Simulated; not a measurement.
# How well the gap of GaCuSe2 (I-42d) can be computed, part 3 of 3

Wanted: the gap of GaCuSe2 (I-42d) by functionals, hybrids and G0W0, carried to the basis limit, with what remains uncertain.

Density functionals, hybrids, G0W0, plane waves, PAW. Known limits of the many-body steps: not at the basis limit; mesh may overstate the screening; screening runs away on this mesh; d shell near the gap, gap tends to lie low; no spin-orbit coupling; coarse k mesh.

So far. Step 11 (G0W0, 4×4×4 mesh, 443 empty bands, screening to 108 eV …): Against the run with 4×4×4 mesh, 156 empty bands, screening to 54 eV, PAW set soft_1 files, the gap moves by −0.29 eV.

In doubt: one-shot GW on d or f shells is unsure (steps 10, 11, 12, 13, 14, 15, 16), so the values of those runs are not to be relied on; masses and optical values from hybrid runs of this build are listed as unsure (step 13), which bears on the screening that GW takes from such a start.

## Step 12: G0W0, 4×4×4 mesh, 954 empty bands, screening to 180 eV, PAW set soft_1 files

Level of this step: G0W0 on PBE, plane waves, PAW; PAW set soft_1.

File input.yaml:

```yaml
crystal:
  lattice:
    - [-2.80955, 2.80955, 5.513]
    - [2.80955, -2.80955, 5.513]
    - [2.80955, 2.80955, -5.513]
  atoms:
    - { symbol: Ga, position: [0.5, 0.5, 0.0] }
    - { symbol: Ga, position: [0.25, 0.75, 0.5] }
    - { symbol: Cu, position: [0.0, 0.0, 0.0] }
    - { symbol: Cu, position: [0.75, 0.25, 0.5] }
    - { symbol: Se, position: [0.375, 0.37562, 0.50062] }
    - { symbol: Se, position: [0.62438, 0.125, 0.99938] }
    - { symbol: Se, position: [0.875, 0.87438, 0.49938] }
    - { symbol: Se, position: [0.12562, 0.625, 0.00062] }
kpoints:
  mp_grid: { grid: [4, 4, 4] }
hamiltonian:
  xc: pbe
  pseudopotentials: { kind: paw, paw: { folder: soft_1 } }
scf:
  occupations: { method: fixed }
gw:
  n_empty_bands: 954
  ecut_chi: 180.0
  qp_bands: [v2, c2]
  qp_kpoints: band_edges
  screening: { model: contour_deformation }
```

Run with:

```console
> dft run input.yaml --threads 3 --pin off --max-ram 92160MiB --backend cuda --events-out ev --progress --plain --runs-dir out --devices 1 --max-vram 13GiB
```

Numbers of over 12 decimals in the logs are rounded to 6 here.

What it wrote:

```text
GPUs: using 1 of 1 available (devices: 1).
[...]
GPU FFT provider: cuFFT
GPU libraries: cuBLAS 13.8.2, cuFFT 12.4.0, cuSOLVER 12.3.4
Crystal: 8 atoms, lattice volume = 174.069 Å³
Basis set: ecut = 420 eV, 3451 PW (Γ)
Bands: 77, of which v1, the nominal top of the filled ones, is band 64 counted from 1 (63 counted from 0)
Symmetry: 8 space group operations
[...]
k-points: 13 of 64 (time reversal used)
[...]
GPU buffer pool allocated for 110592 grid points (all kernels)
[...]
SCF iter   1: F=—  HF=-42697.620019 eV  |F-HF|=—  |Δ(HF+E_count)|=         —  Δρ=5.71e-2  dr2=4.13e0  ethr=3.10e-3  ⟨swp⟩=4.5  Hψ=2816  notcnv=0  defer=131
[...]
SCF iter  11: F=-42696.497043 eV  HF=-42696.497043 eV  |F-HF|=3.20e-9  |Δ(HF+E_count)|=   2.46e-7  Δρ=2.39e-6  dr2=7.70e-9  ethr=7.81e-11  ⟨swp⟩=9.2  Hψ=4028  notcnv=0
SCF 1 converged in 11 iterations: F = -42696.497043 eV  dr2 = 7.70e-9
[...]
G₀W₀ screening: q 1/13
[... further progress lines ...]
[...]
SCF converged after 11 iterations
Free energy (F): -42696.497043 eV
[...]
Internal energy: -42696.497043 eV  (E = F + TS)
E sigma→0 (E₀):  -42696.497043 eV
Fermi energy:    8.540614 eV
[...]
--- Band table (eV; the first three rows and the last of 13) ---
  k-point 0: bands = [... 60 lower, 7.0124, 8.4122, 8.4122, 8.5406, 8.7722, 10.4455, 10.8138, 12.5284, ... 9 higher]
  k-point 1: bands = [... 60 lower, 7.2481, 7.3059, 7.9141, 8.2571, 10.2364, 10.7663, 11.7446, 12.1273, ... 9 higher]
  k-point 2: bands = [... 60 lower, 7.7229, 7.7229, 8.0399, 8.0399, 9.7272, 9.7272, 11.8613, 11.8613, ... 9 higher]
  k-point 12: bands = [... 60 lower, 7.3137, 7.3137, 7.6311, 7.6311, 10.4165, 10.4165, 10.5009, 10.5009, ... 9 higher]
[...]
0    63      8.4122   -31.2546     4.4778   -26.4129  0.6661     8.0239     8.0484  root
     0    64      8.5406   -31.6903     4.5795   -26.7508  0.6652     8.1568     8.1806  root
     0    65      8.7722   -11.1930    -3.6282   -14.8921  0.7269     8.8436     8.8432  root
     0    66     10.4455    -9.6136    -3.3750   -12.9033  0.7258    10.3610    10.3602  root
     1    63      7.9141   -33.9367     5.7451   -27.8557  0.6415     7.5581     7.5782  root
     1    64      8.2571   -31.5614     4.7419   -26.4489  0.6615     7.8606     7.8866  root
     1    65     10.2364   -12.5252    -3.6290   -16.2324  0.7111    10.3152    10.3146  root
     1    66     10.7663   -11.7510    -3.6164   -15.4295  0.7125    10.8288    10.8284  root
     2    63      8.0399   -32.9894     5.3927   -27.2276  0.6507     7.6450     7.6709  root
     2    64      8.0399   -32.9894     5.3927   -27.2276  0.6507     7.6450     7.6709  root
     2    65      9.7272   -11.7101    -3.5861   -15.3824  0.7196     9.8141     9.8134  root
     2    66      9.7272   -11.7101    -3.5861   -15.3824  0.7196     9.8141     9.8134  root
     3    63      7.9288   -32.3158     5.1375   -26.8281  0.6514     7.5562     7.5786  root
     3    64      8.3001   -31.9960     4.8733   -26.7632  0.6590     7.9168     7.9407  root
     3    65     10.1435   -13.1870    -3.4081   -16.6471  0.7117    10.1957    10.1954  root
     3    66     11.0993   -12.1066    -3.7819   -15.9838  0.7060    11.1955    11.1945  root
     6    63      8.0764   -32.7330     5.1837   -27.1890  0.6537     7.6920     7.7162  root
     6    64      8.1240   -32.5814     5.1597   -27.0618  0.6535     7.7400     7.7640  root
     6    65      9.8894   -11.2671    -3.7294   -15.0761  0.7194     9.9696     9.9690  root
     6    66     10.6675   -12.1327    -3.6044   -15.8099  0.7112    10.7408    10.7403  root
     9    63      7.4935   -35.7193     6.4010   -29.0052  0.6262     7.1638     7.1804  root
     9    64      8.1047   -32.2907     5.0664   -26.8636  0.6547     7.7199     7.7441  root
     9    65     10.4716   -12.9311    -3.5627   -16.5889  0.7086    10.5677    10.5668  root
     9    66     10.6859   -11.7999    -3.6113   -15.4696  0.7120    10.7446    10.7443  root
    11    63      7.6544   -34.6201     5.9908   -28.3067  0.6344     7.3139     7.3319  root
    11    64      7.6544   -34.6201     5.9908   -28.3067  0.6344     7.3139     7.3319  root
    11    65     10.4594   -12.3225    -3.6885   -16.1021  0.7111    10.5513    10.5504  root
    11    66     10.4594   -12.3225    -3.6885   -16.1021  0.7111    10.5513    10.5504  root
    12    63      7.6311   -35.1890     6.2231   -28.6278  0.6329     7.2724     7.2930  root
    12    64      7.6311   -35.1890     6.2231   -28.6278  0.6329     7.2724     7.2930  root
    12    65     10.4165   -13.6609    -3.2065   -16.9469  0.7091    10.4966    10.4960  root
    12    66     10.4165   -13.6609    -3.2065   -16.9469  0.7091    10.4966    10.4960  root
```

The job ended after 1.9 min (1 × NVIDIA H100 80GB HBM3 (shared by 6 runs) with 3 threads of AMD EPYC 7R13 (Zen 3), shared host; peak memory 4.6 GiB; 3.1 min of CPU time).

Numbers from this step:

* bands summed: 1018
* RPA ε∞ on this mesh (eigenvalues): 45.69, 45.69, 136.1
* plane waves in the screening matrix: 977
* q-points in the mesh: 64
* G0W0 gap on the mesh: 0.6625 eV
* k of the valence top: 0, 0, 0
* k of the conduction bottom: 0, 0, 0
* starting gap on the mesh: 0.2316 eV
* Z at the valence top: 0.6652
* Z at the conduction bottom: 0.7269
* least direct G0W0 gap on the computed points: 0.6625 eV

Against the run with 4×4×4 mesh, 443 empty bands, screening to 108 eV, PAW set soft_1 files, the gap moves by −0.11 eV.

Limits: finite bands, cutoff and mesh; mesh may overstate the screening; d shell near the gap, gap tends to lie low; no spin-orbit coupling; coarse k mesh. v1 is the top filled band, c1 the lowest empty one. The levels before and after the correction (eV, zero at the valence-band top of each column):

```csv
,conduction bottom,valence top
Kohn-Sham,0.23,0.00
G0W0,0.66,0.00
```

```csv
,level,occupation,energy (eV)
Kohn-Sham,Γ v2,2,-0.128
Kohn-Sham,Γ v1,2,0.000
Kohn-Sham,Γ c1,0,0.232
Kohn-Sham,Γ c2,0,1.905
G0W0,Γ v2,2,-0.132
G0W0,Γ v1,2,0.000
G0W0,Γ c1,0,0.663
G0W0,Γ c2,0,2.180
```

How the two edges are built up, in eV (the quasiparticle level is the starting level plus Σx plus Σc less Vxc):

```csv
run,edge,start,Σx,Σc,Vxc,Z,QP
220 bands,valence top,8.54,-31.69,4.60,-26.75,0.67,8.21
220 bands,conduction bottom,8.77,-11.19,-3.20,-14.89,0.73,9.27
507 bands,valence top,8.54,-31.69,4.64,-26.75,0.67,8.24
507 bands,conduction bottom,8.77,-11.19,-3.46,-14.89,0.73,9.01
1018 bands,valence top,8.54,-31.69,4.58,-26.75,0.67,8.18
1018 bands,conduction bottom,8.77,-11.19,-3.63,-14.89,0.73,8.84
```

## Step 13: G0W0@HSE06, 4×4×4 mesh, 443 empty bands, screening to 108 eV, PAW set soft_1 files

The same correction from a different start measures what one shot leaves open. Bands and cutoff differ from the step before, so it is read against an earlier run that matches them.

This step: G0W0 on HSE06, plane waves, PAW; PAW set soft_1.

Changes to input.yaml since step 12:

```diff
@@ -17,3 +17,3 @@
 hamiltonian:
-  xc: pbe
+  xc: hse06
   pseudopotentials: { kind: paw, paw: { folder: soft_1 } }
@@ -22,4 +22,4 @@
 gw:
-  n_empty_bands: 954
-  ecut_chi: 180.0
+  n_empty_bands: 443
+  ecut_chi: 108
   qp_bands: [v2, c2]
```

What it wrote:

```text
GPUs: using 1 of 1 available (devices: 1).
[...]
GPU FFT provider: cuFFT
GPU libraries: cuBLAS 13.8.2, cuFFT 12.4.0, cuSOLVER 12.3.4
Crystal: 8 atoms, lattice volume = 174.069 Å³
Basis set: ecut = 420 eV, 3451 PW (Γ)
Bands: 77, of which v1, the nominal top of the filled ones, is band 64 counted from 1 (63 counted from 0)
Symmetry: 8 space group operations
[...]
k-points: 13 of 64 (time reversal used)
[...]
1    65     10.5934   -11.4038    -3.5471   -15.1953  0.7959    10.8388    10.8379  root
     1    66     11.0741   -10.3508    -3.4641   -13.9834  0.7991    11.2430    11.2426  root
[...]
12    63      6.6506   -31.0519     4.5753   -26.7737  0.7396     6.9459     6.9476  root
    12    64      6.6506   -31.0519     4.5753   -26.7737  0.7396     6.9459     6.9476  root
    12    65     10.6760   -11.7905    -3.2294   -15.2562  0.7969    10.9132    10.9124  root
    12    66     10.6760   -11.7905    -3.2294   -15.2562  0.7969    10.9132    10.9124  root
[key lines of the parts left out:]
Free energy (F): -42702.324666 eV
Fermi energy:    7.764697 eV
```

Run time: 2.8 min. Hardware: 1 × NVIDIA H100 80GB HBM3 (shared by 6 runs) with 3 threads; peak memory 2.9 GiB; 3.7 min of CPU time.

This step gave:

| Item | Value |
| --- | --- |
| bands summed | 507 |
| RPA ε∞ on this mesh (eigenvalues) | 6.953, 6.953, 7.112 |
| plane waves in the screening matrix | 445 |
| G0W0 gap on the mesh | 1.434 eV |
| k of the valence top | 0, 0, 0 |
| k of the conduction bottom | 0, 0, 0 |
| starting gap on the mesh | 1.430 eV |
| least direct G0W0 gap on the computed points | 1.434 eV |

Against the run with 4×4×4 mesh, 443 empty bands, screening to 108 eV, PAW set soft_1 files on PBE, the gap moves by +0.66 eV, while the start moved by +1.20 eV.

## Step 14: G0W0@PBE, 4×4×4 mesh, 443 empty bands, screening to 108 eV, plasmon pole, PAW set soft_1 files

A plasmon pole stands in for the full frequency dependence of the screening; this run shows what that costs in accuracy.

This step: G0W0 on PBE, plane waves, PAW; PAW set soft_1.

Changes to input.yaml since step 13:

```diff
@@ -17,3 +17,3 @@
 hamiltonian:
-  xc: hse06
+  xc: pbe
   pseudopotentials: { kind: paw, paw: { folder: soft_1 } }
@@ -26,2 +26,2 @@
   qp_kpoints: band_edges
-  screening: { model: contour_deformation }
+  screening: { model: godby_needs }
```

What it wrote:

```text
GPUs: using 1 of 1 available (devices: 1).
[...]
GPU FFT provider: cuFFT
GPU libraries: cuBLAS 13.8.2, cuFFT 12.4.0, cuSOLVER 12.3.4
Crystal: 8 atoms, lattice volume = 174.069 Å³
Basis set: ecut = 420 eV, 3451 PW (Γ)
Bands: 77, of which v1, the nominal top of the filled ones, is band 64 counted from 1 (63 counted from 0)
Symmetry: 8 space group operations
[...]
k-points: 13 of 64 (time reversal used)
[...]
1    66     10.7663   -11.7510    -3.4900   -15.4295  0.7959    10.9550    10.9548  root
[...]
12    63      7.6311   -35.1890     6.2032   -28.6278  0.7357     7.2719     7.2731  root
    12    64      7.6311   -35.1890     6.2032   -28.6278  0.7357     7.2719     7.2731  root
    12    65     10.4165   -13.6609    -3.0681   -16.9469  0.7913    10.6347    10.6343  root
    12    66     10.4165   -13.6609    -3.0681   -16.9469  0.7913    10.6347    10.6343  root
[key lines of the parts left out:]
SCF converged after 11 iterations
Free energy (F): -42696.497043 eV
Fermi energy:    8.540614 eV
```

Run time: 67 s. Hardware: 1 × NVIDIA H100 80GB HBM3 (shared by 6 runs) with 3 threads; peak memory 3 GiB; 2.1 min of CPU time.

Numbers from this step:

```yaml
bands_summed: 507
plasmon_pole_fit_frequency: 31.84 eV
rpa_eps_infinity_on_this_mesh_eigenvalues: 45.69, 45.69, 136.1
plane_waves_in_the_screening_matrix: 445
g0w0_gap_on_the_mesh: 0.7907 eV
k_of_the_valence_top: 0, 0, 0
k_of_the_conduction_bottom: 0, 0, 0
starting_gap_on_the_mesh: 0.2316 eV
least_direct_g0w0_gap_on_the_computed_points: 0.7907 eV
```

Against the run with 4×4×4 mesh, 443 empty bands, screening to 108 eV, PAW set soft_1 files, the gap moves by +0.019 eV.

## Step 15: G0W0@PBE, 4×4×4 mesh, 443 empty bands, screening to 108 eV, hard PAW files

Other atomic data (hard PAW) test the pseudisation: the cutoff goes from 420 to 1020 eV and the valence electrons from 128 to 144, which opens shells that were frozen.

This step: G0W0 on PBE, plane waves, PAW.

Changes to input.yaml since step 14:

```diff
@@ -18,3 +18,3 @@
   xc: pbe
-  pseudopotentials: { kind: paw, paw: { folder: soft_1 } }
+  pseudopotentials: { kind: paw, source: dft }
 scf:
@@ -26,2 +26,2 @@
   qp_kpoints: band_edges
-  screening: { model: godby_needs }
+  screening: { model: contour_deformation }
```

What it wrote:

```text
GPUs: using 1 of 1 available (devices: 1).
[...]
GPU FFT provider: cuFFT
GPU libraries: cuBLAS 13.8.2, cuFFT 12.4.0, cuSOLVER 12.3.4
Crystal: 8 atoms, lattice volume = 174.069 Å³
Basis set: ecut = 1020 eV, 12873 PW (Γ)
Bands: 87, of which v1, the nominal top of the filled ones, is band 72 counted from 1 (71 counted from 0)
Symmetry: 8 space group operations
[...]
k-points: 13 of 64 (time reversal used)
[...]
1    74     11.9183   -11.7450    -3.5099   -15.4240  0.7130    12.0913    12.0874  root
[...]
12    71      8.7827   -35.1778     6.2386   -28.6145  0.6345     8.4395     8.4579  root
    12    72      8.7827   -35.1778     6.2386   -28.6145  0.6345     8.4395     8.4579  root
    12    73     11.5682   -13.6533    -3.1036   -16.9411  0.7099    11.7569    11.7523  root
    12    74     11.5682   -13.6533    -3.1036   -16.9411  0.7099    11.7569    11.7523  root
[key lines of the parts left out:]
SCF converged after 10 iterations
Free energy (F): -51958.511862 eV
Fermi energy:    9.691886 eV
```

Run time: 9.3 min. Hardware: 1 × NVIDIA H100 80GB HBM3 (shared by 6 runs) with 3 threads; peak memory 3.6 GiB.

Numbers from this step:

| Quantity | Value |
| --- | --- |
| bands summed | 515 |
| RPA ε∞ on this mesh (eigenvalues) | 44.80, 44.80, 131.4 |
| plane waves in the screening matrix | 445 |
| G0W0 gap on the mesh | 0.7797 eV |
| k of the valence top | 0, 0, 0 |
| k of the conduction bottom | 0, 0, 0 |
| starting gap on the mesh | 0.2346 eV |
| least direct G0W0 gap on the computed points | 0.7797 eV |

Against the run with 4×4×4 mesh, 443 empty bands, screening to 108 eV, PAW set soft_1 files, the gap moves by +0.008 eV.

## Step 16: G0W0@PBEsol, 4×4×4 mesh, 443 empty bands, screening to 108 eV, PAW set soft_1 files

This step: G0W0 on PBEsol, plane waves, PAW; PAW set soft_1.

Changes to input.yaml since step 15:

```diff
@@ -17,4 +17,4 @@
 hamiltonian:
-  xc: pbe
-  pseudopotentials: { kind: paw, source: dft }
+  xc: pbesol
+  pseudopotentials: { kind: paw, paw: { folder: soft_1 }, xc_functional: pbe }
 scf:
```

What it wrote:

```text
GPUs: using 1 of 1 available (devices: 1).
[...]
GPU FFT provider: cuFFT
GPU libraries: cuBLAS 13.8.2, cuFFT 12.4.0, cuSOLVER 12.3.4
Crystal: 8 atoms, lattice volume = 174.069 Å³
Basis set: ecut = 420 eV, 3451 PW (Γ)
Bands: 77, of which v1, the nominal top of the filled ones, is band 64 counted from 1 (63 counted from 0)
Symmetry: 8 space group operations
[...]
k-points: 13 of 64 (time reversal used)
[...]
1    66     10.5579   -11.6854    -3.5383   -15.4844  0.7152    10.8264    10.8186  root
[...]
12    63      7.4596   -34.9134     6.1522   -28.4768  0.6362     7.1653     7.1751  root
    12    64      7.4596   -34.9134     6.1522   -28.4768  0.6362     7.1653     7.1751  root
    12    65     10.2218   -13.5952    -3.1392   -16.9991  0.7117    10.4943    10.4865  root
    12    66     10.2218   -13.5952    -3.1392   -16.9991  0.7117    10.4943    10.4865  root
[key lines of the parts left out:]
SCF converged after 11 iterations
Free energy (F): -42364.419140 eV
Fermi energy:    8.384553 eV
```

The job ended after 59 s (1 × NVIDIA H100 80GB HBM3 (shared by 6 runs) with 3 threads; peak memory 2.2 GiB; 89 s of CPU time).

This step gave:

```
bands summed                                 : 507
RPA ε∞ on this mesh (eigenvalues)            : 82.83, 82.83, 419.5
plane waves in the screening matrix          : 445
G0W0 gap on the mesh                         : 0.7762 eV
k of the valence top                         : 0, 0, 0
k of the conduction bottom                   : 0, 0, 0
starting gap on the mesh                     : 0.1574 eV
least direct G0W0 gap on the computed points : 0.7762 eV
```

Against the run with 4×4×4 mesh, 443 empty bands, screening to 108 eV, PAW set soft_1 files on HSE06, the gap moves by −0.66 eV, while the start moved by −1.27 eV.

## Step 17: The ladder

Times are wall times on 1 × NVIDIA H100 80GB HBM3 (shared by 6 runs) with 3 threads of AMD EPYC 7R13 (Zen 3), shared host, good to a factor of about two. G0W0 rows are gaps on the mesh, lowered by the amount that the mesh misses the start's edges, a rough step that assumes the same correction there.

```csv
level,gap (eV),least direct gap (eV),time
PBE,0.23,0.23,13 s
LDA,0.08,0.08,13 s
PBEsol,0.16,0.16,12 s
PBE+SOC,0.20,0.20,13 s
r2SCAN,0.63,0.63,15 s
HSE06,1.43,1.43,50 s
PBE0,2.05,2.05,80 s
G0W0@PBE (156 empty bands),1.07,-,36 s
G0W0@PBE (443 empty bands),0.77,-,51 s
G0W0@PBE (954 empty bands),0.66,-,1.9 min
G0W0@HSE06 (443 empty bands),1.43,-,2.8 min
"G0W0@PBE (443 empty bands, plasmon pole)",0.79,-,67 s
"G0W0@PBE (443 empty bands, hard PAW)",0.78,-,9.3 min
G0W0@PBEsol (443 empty bands),0.78,-,59 s
```

## Step 18: Adding up the best estimate

```csv
term,eV,running total (eV)
"G0W0 on the mesh, top rung",0.663,0.663
"to the limit, by a line in one over the bands through the two top rungs",−0.109,0.554
"spin-orbit change, from PBE",−0.032,0.522
```

Changes that are not added in, each against a run with equal bands and cutoff:

```csv
change,eV
start HSE06,+0.66
plasmon pole in place of full frequency,+0.02
hard PAW files,+0.01
start PBEsol,+0.004
```

## Step 19: Summary of results

```
PBE gap                                        : 0.23 eV, direct
HSE06                                          : 1.43 eV
PBE0                                           : 2.05 eV
G0W0, top rung on the mesh                     : 0.66 eV
best estimate, G0W0@PBE with spin-orbit change : 0.52 eV
GW settings of the top rung                    : 4×4×4 mesh, 954 empty bands, screening to 180 eV, PAW set soft_1 files
known limits                                   : one-shot GW, static lattice; one k mesh, untested; mesh may overstate the screening; d shell near the gap, gap tends to lie low; coarse k mesh
```

**Reading.** The best estimate for G0W0@PBE is 0.52 eV, direct on the mesh, against 0.20 eV at the start (both with spin-orbit coupling). The pair of rungs below gives a limit −0.01 eV away. Of the changes left open the largest, +0.66 eV, comes from starting at HSE06. Among the functionals r2SCAN comes nearest: +0.08 eV from the estimate without its spin-orbit term (0.55 eV). That ranking leans on the start chosen for G0W0. The RPA ε∞ on the GW mesh averages 75.8 against 11.2 from perturbation theory, which takes a denser mesh of its own: the GW mesh overstates the screening, which tends to leave the correction low. All runs took 25 min, 70 % of it in G0W0. Against experiment, by the best estimate: the gap of 0.52 eV lies −1.18 eV from the measured 1.7 eV (transport, 2018); the gap of 0.52 eV lies −1.20 eV from the measured 1.72 eV (transport, 2018). The calculation has static nuclei and no excitons; a measured gap holds zero-point and thermal motion, which mostly lowers it. Since the estimate itself misses experiment by 1.19 eV, nearness to it is no verdict on a functional. The 4×4×4 mesh is coarse for this cell (its supercell is 27 Å along the shortest edge). The RPA ε∞ on it, from the PBE start, is 45.69 and 136.08; such meshes misread the long-range screening, most where the gap is narrow. The RPA ε∞ on this mesh reaches over 25; with a narrow direct gap a coarse mesh can overstate it, and the correction is then too small. A d shell, filled or nearly so, lies near the gap. One-shot GW converges very slowly in bands there, not always from below, and on a semilocal start the gap tends to come out low; starts rich in exact exchange can overshoot instead.

[Paths, hosts, dates, memory and timing lines, banners, echoed tables and standing remarks are left out of the program output.]

[Logs are printed without paths, hosts, clocks, repeated set-up lines and the standing remarks that a program may print on its own settings, such as how far it seeks lower states.]

[Runs of the session that timed out or met a known fault of the program may be left out.]

[Cells called generated may have been cut or substituted from an entry of the Crystallography Open Database or the Materials Project.]

[Hosts, paths, dates, database ids (printed as entryN), source tags and the programs' standing remarks are cut or masked in the printed files.]
